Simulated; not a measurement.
# The hydrogen on a lattice site H_F in KZnF3 (Pm-3m) at charge −1

One charge state (−1) of a hydrogen on a lattice site in KZnF3 (Pm-3m), run in a cell of 40 host atoms with 1 F taken out and 1 H put in.

Main program and level: unnamed code; plane-wave PAW DFT, PBE; relaxation and single points of a defect supercell at fixed charge in a uniform background.

**1. The structure**

The cell holds 40 atoms: 8 K, 8 Zn, 23 F and 1 H. Cell: a = 8.255 Å, b = 8.255 Å, c = 8.255 Å, α = 90.0°, β = 90.0°, γ = 90.0°. It derives from KZnF3 (space group Pm-3m). Nearest the centre at fractional (0.250, 0.500, 0.250): H14 at 0.00 Å, Zn2 at 2.06 Å, Zn12 at 2.06 Å, K31 at 2.92 Å, F23 at 2.92 Å, F33 at 2.92 Å, K16 at 2.92 Å, F15 at 2.92 Å. The cell carries charge −1.

Structure file:

```xyz
40
Lattice="8.2551 0.0000 0.0000 0.0000 8.2551 0.0000 0.0000 0.0000 8.2551" Properties=species:S:1:pos:R:3 pbc="T T T"
K     0.0000    0.0000    0.0000
Zn    2.0638    2.0638    2.0638
F     0.0000    2.0638    2.0638
F     2.0638    0.0000    2.0638
F     2.0638    2.0638    0.0000
K     0.0000    0.0000    4.1275
Zn    2.0638    2.0638    6.1913
F     0.0000    2.0638    6.1913
F     2.0638    0.0000    6.1913
F     2.0638    2.0638    4.1275
K     0.0000    4.1275    0.0000
Zn    2.0638    6.1913    2.0638
F     0.0000    6.1913    2.0638
H     2.0638    4.1275    2.0638
F     2.0638    6.1913    0.0000
K     0.0000    4.1275    4.1275
Zn    2.0638    6.1913    6.1913
F     0.0000    6.1913    6.1913
F     2.0638    4.1275    6.1913
F     2.0638    6.1913    4.1275
K     4.1275    0.0000    0.0000
Zn    6.1913    2.0638    2.0638
F     4.1275    2.0638    2.0638
F     6.1913    0.0000    2.0638
F     6.1913    2.0638    0.0000
K     4.1275    0.0000    4.1275
Zn    6.1913    2.0638    6.1913
F     4.1275    2.0638    6.1913
F     6.1913    0.0000    6.1913
F     6.1913    2.0638    4.1275
K     4.1275    4.1275    0.0000
Zn    6.1913    6.1913    2.0638
F     4.1275    6.1913    2.0638
F     6.1913    4.1275    2.0638
F     6.1913    6.1913    0.0000
K     4.1275    4.1275    4.1275
Zn    6.1913    6.1913    6.1913
F     4.1275    6.1913    6.1913
F     6.1913    4.1275    6.1913
F     6.1913    6.1913    4.1275
```

The host's dielectric constants go in as inputs: 2.38 for the electrons alone, 10.61 with the ions, computed on the host (DFPT, PBE).

The cell's shortest repeat is 8.3 Å.

Spin is on, and the cell's moment is fixed at 1 μB.

**2. Relaxation, PBE**

Each atom starts 0.03 Å or so off its site in a random direction: a symmetric start keeps its symmetry, and would miss off-centre moves and Jahn–Teller distortions. Forces are taken at one point at (¼, ¼, ¼). The cell holds 1 electron more than the neutral one, with a uniform background that keeps it neutral on the whole. The electron count is odd, so at least one spin is unpaired; this run locks the moment at 1 μB.

File qm1_M1.relax/input.yaml:

```yaml
crystal:
  lattice:
    - [4.12753451, 0.0, 0.0]
    - [0.0, 4.12753451, 0.0]
    - [0.0, 0.0, 4.12753451]
  atoms:
    - { symbol: K, position: [0.0, 0.0, 0.0] }
    - { symbol: Zn, position: [0.5, 0.5, 0.5] }
    - { symbol: F, position: [0.0, 0.5, 0.5] }
    - { symbol: F, position: [0.5, 0.0, 0.5] }
    - { symbol: F, position: [0.5, 0.5, 0.0] }
  supercell: [2, 2, 2]
  defects: [{ substitution: { at: 13, symbol: H } }]
total_charge: -1
basis:
  ecutwfc: 420
  xc_grid: 2
hamiltonian:
  xc: pbe
kpoints:
  mp_grid: { grid: [1, 1, 1], shift: [0.25, 0.25, 0.25] }
magnetization:
  spin_polarized: true
  initial_magnetization: 1
  spin_locking: { lock_magnetization: hard }
scf:
  occupations: { method: fixed }
  max_iter: 80
output:
  forces: true
  charged_corrections: { epsilon: 2.38, static_epsilon: 10.61 }
relax:
  f_tol: 0.02
  max_steps: 80
  random_displacement: { amplitude: 0.03, seed: 600 }
checkpoint:
  write: "../qm1_M1.relax.run"
  compress: false
  write_wavefunctions: true
  write_every: 100000
```

Command:

```console
$ dft run input.yaml --threads 2 --pin off --max-ram 3768MiB --backend cpu --events-out ev --progress --plain --runs-dir out
```

Numbers of over 12 decimals in the logs are rounded to 6 here.

The program printed:

```text
[... repeated set-up lines and file paths are left out, and long positions are rounded to six places ...]
Engine: dft, aarch64-unknown-linux-gnu
Pseudopotentials: kind: paw
Pseudopotential: K, paw, valence charge 9, recommended cutoff 420 eV (normal), K.paw
Pseudopotential: Zn, paw, valence charge 12, recommended cutoff 420 eV (normal), Zn.paw
Pseudopotential: F, paw, valence charge 7, recommended cutoff 420 eV (normal), F.paw
Pseudopotential: H, paw, valence charge 1, recommended cutoff 420 eV (normal), H.paw
Functional definition: PBE
  parameter kappa = 0.804
  parameter beta = 0.066725
  exchange = pbe_x(kappa = kappa, mu = beta*pi^2/3)
  correlation = pbe_c(beta = beta)
Crystal: 40 atoms, lattice volume = 562.551 Å³
Basis set: ecut = 420 eV, 11067 PW (Γ), exchange–correlation on 120×120×120 points (8 copies of the dense FFT grid, shifted against one another)
Bands: 206, of which v1, the nominal top of the filled ones, is band 166 counted from 1 (165 counted from 0)
Symmetry: 1 space group operations
k-points: 1
Non-local potential: K, projectors of the file, l = 0: 3, l = 1: 2, l = 2: 2
Non-local potential: Zn, projectors of the file, l = 0: 2, l = 1: 2, l = 2: 3, l = 3: 1
Non-local potential: F, projectors of the file, l = 0: 2, l = 1: 2, l = 2: 1
Non-local potential: H, projectors of the file, l = 0: 2, l = 1: 1
PAW form: soft (Blöchl's): semilocal exchange-correlation on the pseudo side does not see the compensation charge
PAW one-centre angular grid: K, 110 points (default); XC on 64 Gauss nodes
PAW one-centre angular grid: Zn, 590 points (default); XC on 64 Gauss nodes
PAW one-centre angular grid: F, 110 points (default); XC on 64 Gauss nodes
PAW one-centre angular grid: H, 110 points (default); XC on 64 Gauss nodes
Initial density: superposition of atomic densities (chi_scale 0.1, normalization cell, long waves kept (reshape's long-wave potential 0.33 eV rms))
Starting moments: Σ|m| = 1 μB on 40 of 40 sites
Initial wavefunctions: pseudopotential atomic-orbital guess
Functional: x = pbe(κ = 0.804, μ = 0.219515), c = pbe(β = 0.066725)
SCF iter   1: F=—  HF=-57540.766673 eV  |F-HF|=—  |Δ(HF+E_count)|=         —  Δρ=9.43e-2 (↑9.29e-2 ↓9.43e-2)  dr2=1.63e2  dr2_m=6.33e-2  M=1.000 μB ∫|m|=1.023 μB  β_m=0.30  ethr=3.10e-3  ⟨swp⟩=5.0  Hψ=1352  notcnv=0  defer=74
preconditioner: auto → Resta (q_TF=auto, 2.497 Å⁻¹)  ε∞=4.4  [insulator: Δε(μ)=1.039 eV  Ē_g=15.147 eV  n_scr=146 (ndim 8)  ℏωp=27.8 eV  f_vac=0.012  ε∞_Penn≈4.4]
spin=Collinear: Resta preconditioning applied to the charge; magnetization (m = ρ↑ − ρ↓) channel mixes plain (no charge-response kernel on spin).
SCF iter   2: F=—  HF=-57501.269902 eV  |F-HF|=—  |Δ(HF+E_count)|=    3.95e1  Δρ=3.60e-2 (↑3.48e-2 ↓3.60e-2)  dr2=3.15e1  dr2_m=2.75e-2  M=1.000 μB ∫|m|=1.019 μB  β_m=0.38  ethr=3.10e-3  ⟨swp⟩=3.0  Hψ=777  notcnv=0  defer=76
SCF iter   3: F=—  HF=-57491.411752 eV  |F-HF|=—  |Δ(HF+E_count)|=    9.86e0  Δρ=1.47e-2 (↑1.35e-2 ↓1.47e-2)  dr2=6.47e0  dr2_m=6.17e-3  M=1.000 μB ∫|m|=1.037 μB  β_m=0.59  ethr=3.10e-3  ⟨swp⟩=2.0  Hψ=727  notcnv=0  defer=77
SCF iter   4: F=—  HF=-57488.512747 eV  |F-HF|=—  |Δ(HF+E_count)|=    2.90e0  Δρ=4.39e-3 (↑4.39e-3 ↓4.38e-3)  dr2=3.99e-1  dr2_m=4.71e-3  M=1.000 μB ∫|m|=1.065 μB  β_m=0.79  ethr=1.95e-3  ⟨swp⟩=2.0  Hψ=789  notcnv=0  defer=77
SCF iter   5: F=—  HF=-57488.567543 eV  |F-HF|=—  |Δ(HF+E_count)|=   5.48e-2  Δρ=3.57e-3 (↑3.57e-3 ↓3.47e-3)  dr2=1.80e-1  dr2_m=2.25e-4  M=1.000 μB ∫|m|=1.067 μB  β_m=0.63  ethr=1.20e-4  ⟨swp⟩=3.0  Hψ=1021  notcnv=0  defer=77
SCF iter   6: F=—  HF=-57488.490254 eV  |F-HF|=—  |Δ(HF+E_count)|=   7.73e-2  Δρ=7.23e-4 (↑7.23e-4 ↓6.38e-4)  dr2=1.48e-2  dr2_m=1.70e-4  M=1.000 μB ∫|m|=1.068 μB  β_m=0.80  ethr=5.43e-5  ⟨swp⟩=3.0  Hψ=625  notcnv=0  defer=77
SCF iter   7: F=—  HF=-57488.488801 eV  |F-HF|=—  |Δ(HF+E_count)|=   1.45e-3  Δρ=1.99e-4 (↑1.96e-4 ↓1.99e-4)  dr2=7.27e-4  dr2_m=2.92e-6  M=1.000 μB ∫|m|=1.069 μB  β_m=0.87  ethr=4.48e-6  ⟨swp⟩=3.0  Hψ=652  notcnv=0  defer=77
SCF iter   8: F=—  HF=-57488.489231 eV  |F-HF|=—  |Δ(HF+E_count)|=   4.30e-4  Δρ=2.08e-4 (↑2.08e-4 ↓2.07e-4)  dr2=5.08e-4  dr2_m=7.91e-7  M=1.000 μB ∫|m|=1.070 μB  β_m=0.78  ethr=2.20e-7  ⟨swp⟩=2.0  Hψ=763  notcnv=0  defer=77
SCF iter   9: F=—  HF=-57488.489118 eV  |F-HF|=—  |Δ(HF+E_count)|=   1.13e-4  Δρ=6.66e-5 (↑6.66e-5 ↓6.44e-5)  dr2=6.49e-5  dr2_m=1.89e-7  M=1.000 μB ∫|m|=1.070 μB  β_m=0.75  ethr=1.54e-7  ⟨swp⟩=2.0  Hψ=656  notcnv=0  defer=77
SCF iter  10: F=—  HF=-57488.489106 eV  |F-HF|=—  |Δ(HF+E_count)|=   1.25e-5  Δρ=2.85e-5 (↑2.79e-5 ↓2.85e-5)  dr2=1.15e-5  dr2_m=1.88e-8  M=1.000 μB ∫|m|=1.070 μB  β_m=0.65  ethr=1.96e-8  ⟨swp⟩=2.0  Hψ=565  notcnv=0  defer=77
SCF iter  11: F=-57488.489105 eV  HF=-57488.489104 eV  |F-HF|=9.90e-7  |Δ(HF+E_count)|=   1.75e-6  Δρ=6.42e-6 (↑6.42e-6 ↓6.38e-6)  dr2=9.39e-7  dr2_m=8.66e-9  M=1.000 μB ∫|m|=1.070 μB  ethr=3.02e-9  ⟨swp⟩=3.0  Hψ=972  notcnv=0
SCF 1 converged in 11 iterations: F = -57488.489105 eV  dr2 = 9.39e-7
  greatest PAW one-centre occupation: 0.994 electrons in one spin orbital (limit 2), on the Zn atom at site 6 (counted from 0), in its partial waves of l = 2
relax step   1: F+E_penalty+E_count = -57488.48910525 eV  Δ(F+E_penalty+E_count) = +0.000e0 eV  max|allowed force component| = 7.561e-1 eV/Å  Δτ_max = 0.0000 Å  (11 SCF iters, dr2 threshold 1.00e-5 eV, accepted)
[... the SCF cycles and remarks between the steps are left out from here to the last step ...]
relax step   2: F+E_penalty+E_count = -57488.54361602 eV  Δ(F+E_penalty+E_count) = -5.451e-2 eV  max|allowed force component| = 5.945e-1 eV/Å  Δτ_max = 0.1949 Å  (6 SCF iters, dr2 threshold 3.57e-5 eV, accepted)
relax step   3: F+E_penalty+E_count = -57488.68948853 eV  Δ(F+E_penalty+E_count) = -1.459e-1 eV  max|allowed force component| = 4.435e-2 eV/Å  Δτ_max = 0.1581 Å  (7 SCF iters, dr2 threshold 2.21e-5 eV, accepted)
relax step   4: F+E_penalty+E_count = -57488.69238439 eV  Δ(F+E_penalty+E_count) = -2.896e-3 eV  max|allowed force component| = 3.455e-2 eV/Å  Δτ_max = 0.0239 Å  (8 SCF iters, accepted)
relax step   5: F+E_penalty+E_count = -57488.69286387 eV  Δ(F+E_penalty+E_count) = -4.795e-4 eV  max|allowed force component| = 9.670e-3 eV/Å  Δτ_max = 0.0039 Å  (6 SCF iters, accepted)
relax step   6: F+E_penalty+E_count = -57488.69293820 eV  Δ(F+E_penalty+E_count) = -7.432e-5 eV  max|allowed force component| = 6.461e-3 eV/Å  Δτ_max = 0.0020 Å  (5 SCF iters, accepted)
[...]
SCF 14 converged in 3 iterations: F = -57488.695852 eV  dr2 = 4.24e-8
relax step  14: F+E_penalty+E_count = -57488.69585157 eV  Δ(F+E_penalty+E_count) = -8.358e-8 eV  max|allowed force component| = 1.673e-2 eV/Å  Δτ_max = 0.0000 Å  (3 SCF iters, accepted)
NSCF: frozen V_eff on 1 k-points
the band table was solved once a step of the walk had ended and its energy, with any forces and stress, was formed, with the checks that follow a solve (1791 applications of the Hamiltonian). They found nothing against the state; [...]
SCF converged after 3 iterations
Magnetization: 1.0000 μB (166.0000 up, 165.0000 down)
Absolute magnetization: 1.0399 μB (∫|ρ↑−ρ↓|, with the PAW one-centre terms)
Spin contamination: 0.0004 ħ² per cell (⟨S²⟩ above its minimum at these occupations)
Per-site moments (μB) at R_I (Å): [(0.00346736, 1.167337), (0.027091, 0.752860), (0.00600349, 0.845743), [... 37 left out ...]
Free energy (F): -57488.695852 eV
Harris-Foulkes:  -57488.695852 eV  (|F-HF|=3.65e-9)
Internal energy: -57488.695852 eV  (E = F + TS)
E sigma→0 (E₀):  -57488.695852 eV
Fermi energy:    7.844382 (↑ 7.844382, ↓ 3.662528) eV
--- Per-component energies (eV) ---
  E_band       = -1365.369026
  E_kinetic    = 7858.607770
  E_local      = -32793.715873  (includes V_loc(G=0)·N_el)
  E_nonlocal   = 6776.870459
  E_hartree    = 12964.642822
  E_xc         = -4024.658968
  E_vxc        = -4101.434603  (∫ρ·V_xc dr)
  E_paw        = -25554.316478  (= ΣΔE_a)
  E_vpaw       = -5035.024175  (= ΣTr[D̂ρ^β])
  E_aug_tail   = 0.043372  (compensation charges beyond the density's cutoff)
  E_ewald      = -22716.168955
  E_smearing   = -0.000000  (= −TS)
  E_closure    = 0.000000  (closes the sum)
  E_deformation_potential = -12.762854  (in the stress; not in F)
  Σ components = -57488.695852   (vs F -57488.695852, Δ=0.00e0)
--- Forces (eV/Å), atoms counted from 1 ---
  atom   1  K      0.00508417     0.00239367     0.00076633
  atom   2  Zn     0.00638220     0.01226193     0.00131624
  atom   3  F     -0.00187468    -0.00060636     0.00118489
  atom   4  F     -0.00087531     0.01458717     0.00948958
  atom   5  F     -0.00270457     0.00061440    -0.00593426
  atom   6  K     -0.00587279     0.00023331    -0.00449574
  atom   7  Zn    -0.00429104     0.00760856     0.00790262
  atom   8  F     -0.00484444     0.00023969     0.00657840
  atom   9  F      0.00478186    -0.00690487     0.00693345
  atom  10  F     -0.00228729    -0.00294137    -0.00659170
  atom  11  K      0.00282064     0.00015784     0.00170530
  atom  12  Zn     0.00740660    -0.01671911    -0.01053691
  atom  13  F     -0.00805575    -0.00472691     0.00051788
  atom  14  H     -0.00509947     0.00253951    -0.00373050
  atom  15  F     -0.00144702    -0.00735617    -0.00792469
  atom  16  K     -0.00290572     0.00092139     0.00047358
  atom  17  Zn    -0.00330660     0.00644817     0.00239739
  atom  18  F     -0.00100795     0.00351433    -0.00178740
  atom  19  F      0.00370603    -0.00464706    -0.00003868
  atom  20  F      0.00167991    -0.00788847     0.00993883
  atom  21  K     -0.00319497     0.00345015    -0.00693842
  atom  22  Zn     0.00146828     0.01109540    -0.00021156
  atom  23  F     -0.00405153    -0.00514430    -0.00373533
  atom  24  F      0.00859589    -0.00712860     0.00086171
  atom  25  F     -0.00073858    -0.00373985     0.00388730
  atom  26  K      0.00528916    -0.00101014     0.00278557
  atom  27  Zn     0.00284645    -0.01238370    -0.01156606
  atom  28  F      0.00689771     0.00371062     0.00882991
  atom  29  F     -0.00862537     0.00296037    -0.00940576
  atom  30  F      0.00174601     0.00028322     0.00412374
  atom  31  K     -0.00107261     0.00041417    -0.00208661
  atom  32  Zn    -0.00287280     0.00332445     0.00556850
  atom  33  F      0.00493178    -0.00824911     0.00045626
  atom  34  F      0.00463109    -0.00397389     0.00226246
  atom  35  F     -0.00446038     0.00064597    -0.00123476
  atom  36  K      0.00144517     0.00634728     0.00338061
  atom  37  Zn     0.01244702    -0.00098493     0.00755921
  atom  38  F     -0.00244244     0.00023108    -0.00292645
  atom  39  F     -0.00523015     0.01029718    -0.00520201
  atom  40  F     -0.00488228     0.00039794    -0.00457675
  max |Σ_I F_I| component: 2.73e-4 eV/Å
--- Charged-cell corrections in eV (Makov–Payne, q = -1.000 e, ε = 10.610) ---
  F (periodic)     = -57488.695852  (uncorrected; the corrections below are reported, never added to it)
  E_corr1          = +0.233233  (monopole, q²α_M/2εL)
  F Makov-Payne    = -57488.462618  (F + E_corr1; no measured alignment; for a localised charge, not one spread in a band: unchecked)
  no potential alignment in this run, which stands beside a crystal: run the host's input off dft write-host-input, and read the two finished runs by dft place-levels (neither reads a slab, a wire or a sheet, whose cell leaves a vacuum)
--- Band table (eV) ---
  k-point 0 ↑: bands = ["-23.7481", "-23.7401", "-23.7358", "-23.7294", [... 198 left out ...] "14.3470", "14.3828", "14.3937", "14.4456"]
  k-point 0 ↓: bands = ["-23.7451", "-23.7372", "-23.7326", "-23.7264", [... 198 left out ...] "14.3725", "14.4062", "14.4177", "14.4631"]
--- Relaxed structure (14 steps of the walk, 13 accepted, 0 SCFs on fresh bases) ---
  F+E_penalty+E_count = -57488.69585157 eV   max|allowed force component| = 1.673e-2 eV/Å
  atoms:
    - { symbol: K, position: [0.007691, 0.000212, 0.008331] }
    - { symbol: Zn, position: [0.248722, 0.286839, 0.249099] }
    - { symbol: F, position: [-0.002038, 0.252998, 0.253891] }
    - { symbol: F, position: [0.250439, -0.014768, 0.249923] }
    - { symbol: F, position: [0.248235, 0.253317, -0.001785] }
    - { symbol: K, position: [0.008638, 0.000586, 0.493147] }
    - { symbol: Zn, position: [0.250005, 0.249918, 0.749765] }
    - { symbol: F, position: [-0.000879, 0.247704, 0.745720] }
    - { symbol: F, position: [0.253385, -0.000547, 0.749533] }
    - { symbol: F, position: [0.253496, 0.253324, 0.500870] }
    - { symbol: K, position: [-0.006086, 0.501311, -0.006069] }
    - { symbol: Zn, position: [0.251140, 0.731250, 0.251687] }
    - { symbol: F, position: [-0.003140, 0.744499, 0.251065] }
    - { symbol: H, position: [0.250813, 0.507908, 0.251371] }
    - { symbol: F, position: [0.248697, 0.744083, -0.002844] }
    - { symbol: K, position: [-0.006187, 0.500980, 0.506883] }
    - { symbol: Zn, position: [0.250210, 0.749402, 0.750894] }
    - { symbol: F, position: [-0.000742, 0.752267, 0.750432] }
    - { symbol: F, position: [0.245631, 0.499701, 0.750267] }
    - { symbol: F, position: [0.250454, 0.743877, 0.504933] }
    - { symbol: K, position: [0.492367, 0.000433, 0.008664] }
    - { symbol: Zn, position: [0.749640, 0.249962, 0.250299] }
    - { symbol: F, position: [0.500722, 0.253934, 0.248100] }
    - { symbol: F, position: [0.748705, -0.000408, 0.253114] }
    - { symbol: F, position: [0.751937, 0.248896, -0.000736] }
    - { symbol: K, position: [0.492036, 0.001190, 0.492058] }
    - { symbol: Zn, position: [0.749659, 0.247263, 0.750108] }
    - { symbol: F, position: [0.500441, 0.255185, 0.751584] }
    - { symbol: F, position: [0.746073, -6.588579869981437e-5, 0.747640] }
    - { symbol: F, position: [0.746024, 0.254645, 0.500836] }
    - { symbol: K, position: [0.506852, 0.500990, -0.005485] }
    - { symbol: Zn, position: [0.750628, 0.749544, 0.250408] }
    - { symbol: F, position: [0.504732, 0.743413, 0.248658] }
    - { symbol: F, position: [0.750304, 0.499781, 0.246879] }
    - { symbol: F, position: [0.752586, 0.751736, -0.000428] }
    - { symbol: K, position: [0.506017, 0.500803, 0.506302] }
    - { symbol: Zn, position: [0.750078, 0.753454, 0.750446] }
    - { symbol: F, position: [0.501177, 0.744761, 0.752607] }
    - { symbol: F, position: [0.753474, 0.500422, 0.753161] }
    - { symbol: F, position: [0.750314, 0.745686, 0.501517] }
```

The job ended after 3.5 min (2 threads of Arm Neoverse V2, shared host; peak memory 1.5 GiB; 7 min of CPU time).

Step by step:

| step | energy less that of the first step (eV) | largest force component (eV/Å) |
| --- | --- | --- |
| 1 | 0.0000 | 0.7561 |
| 2 | -0.0545 | 0.5945 |
| 3 | -0.2004 | 0.0443 |
| 4 | -0.2033 | 0.0346 |
| 5 | -0.2038 | 0.0097 |
| 6 | -0.2038 | 0.0065 |
| 7 | -0.2039 | 0.0073 |
| 8 | -0.2039 | 0.0089 |
| 9 | -0.2041 | 0.0119 |
| 10 | -0.2038 | 0.0526 |
| 11 | -0.2046 | 0.0176 |
| 12 | -0.2050 | 0.0318 |
| 13 | -0.2067 | 0.0167 |
| 14 | -0.2067 | 0.0167 |

Relaxation step 10 was tried and not accepted.

The atoms that moved most (Å, from the sites as typed, ahead of the random displacement, the mean shift of all atoms taken out):

| atom | dx | dy | dz | length |
| --- | --- | --- | --- | --- |
| Zn2 | -0.011 | 0.303 | -0.010 | 0.303 |
| Zn12 | 0.009 | -0.156 | 0.011 | 0.157 |
| F4 | 0.003 | -0.123 | -0.003 | 0.123 |
| K26 | -0.066 | 0.008 | -0.068 | 0.095 |
| K21 | -0.063 | 0.002 | 0.069 | 0.094 |
| K6 | 0.071 | 0.003 | -0.059 | 0.092 |
| K1 | 0.063 | 0.000 | 0.066 | 0.091 |
| K16 | -0.052 | 0.007 | 0.054 | 0.075 |

The relaxed structure:

```xyz
40
Lattice="8.2551 0.0000 0.0000 0.0000 8.2551 0.0000 0.0000 0.0000 8.2551" Properties=species:S:1:pos:R:3 pbc="T T T"
K     0.0635    0.0017    0.0688
Zn    2.0532    2.3679    2.0563
F    -0.0168    2.0885    2.0959
F     2.0674   -0.1219    2.0631
F     2.0492    2.0911   -0.0147
K     0.0713    0.0048    4.0710
Zn    2.0638    2.0631    6.1894
F    -0.0073    2.0448    6.1560
F     2.0917   -0.0045    6.1874
F     2.0926    2.0912    4.1347
K    -0.0502    4.1384   -0.0501
Zn    2.0732    6.0365    2.0777
F    -0.0259    6.1459    2.0726
H     2.0705    4.1928    2.0751
F     2.0530    6.1425   -0.0235
K    -0.0511    4.1356    4.1844
Zn    2.0655    6.1864    6.1987
F    -0.0061    6.2100    6.1949
F     2.0277    4.1251    6.1935
F     2.0675    6.1408    4.1683
K     4.0645    0.0036    0.0715
Zn    6.1883    2.0635    2.0662
F     4.1335    2.0962    2.0481
F     6.1806   -0.0034    2.0895
F     6.2073    2.0547   -0.0061
K     4.0618    0.0098    4.0620
Zn    6.1885    2.0412    6.1922
F     4.1312    2.1066    6.2044
F     6.1589   -0.0005    6.1718
F     6.1585    2.1021    4.1344
K     4.1841    4.1357   -0.0453
Zn    6.1965    6.1875    2.0671
F     4.1666    6.1369    2.0527
F     6.1938    4.1257    2.0380
F     6.2127    6.2056   -0.0035
K     4.1772    4.1342    4.1796
Zn    6.1919    6.2198    6.1950
F     4.1373    6.1481    6.2128
F     6.2200    4.1310    6.2174
F     6.1939    6.1557    4.1401
```

The largest force component ends at 0.0167 eV/Å, within the tolerance of 0.02 eV/Å. The energy fell by 0.21 eV, counted from the randomly displaced start.

Neighbours of H14 at the end:

| atom | distance (Å) |
| --- | --- |
| Zn2 | 1.825 |
| Zn12 | 1.844 |
| F33 | 2.859 |
| F20 | 2.859 |
| F15 | 2.865 |
| F13 | 2.865 |
| F23 | 2.941 |
| F10 | 2.943 |
| F5 | 2.964 |
| F3 | 2.964 |
| K36 | 2.978 |
| K16 | 2.992 |
| K31 | 2.994 |

(Continued in part 2 of 2.)

[Logs are printed without paths, hosts, clocks, repeated set-up lines and the standing remarks that a program may print on its own settings, such as how far it seeks lower states.]

[Hosts, paths, dates, database ids (printed as entryN), source tags and the programs' standing remarks are cut or masked in the printed files.]

[A defect's name tells the site on which it was built; relaxed atoms can leave that site.]

[For some hosts the program warned that the k-mesh of the response run may be too coarse for force constants and the static dielectric constant; such warnings are not shown here.]
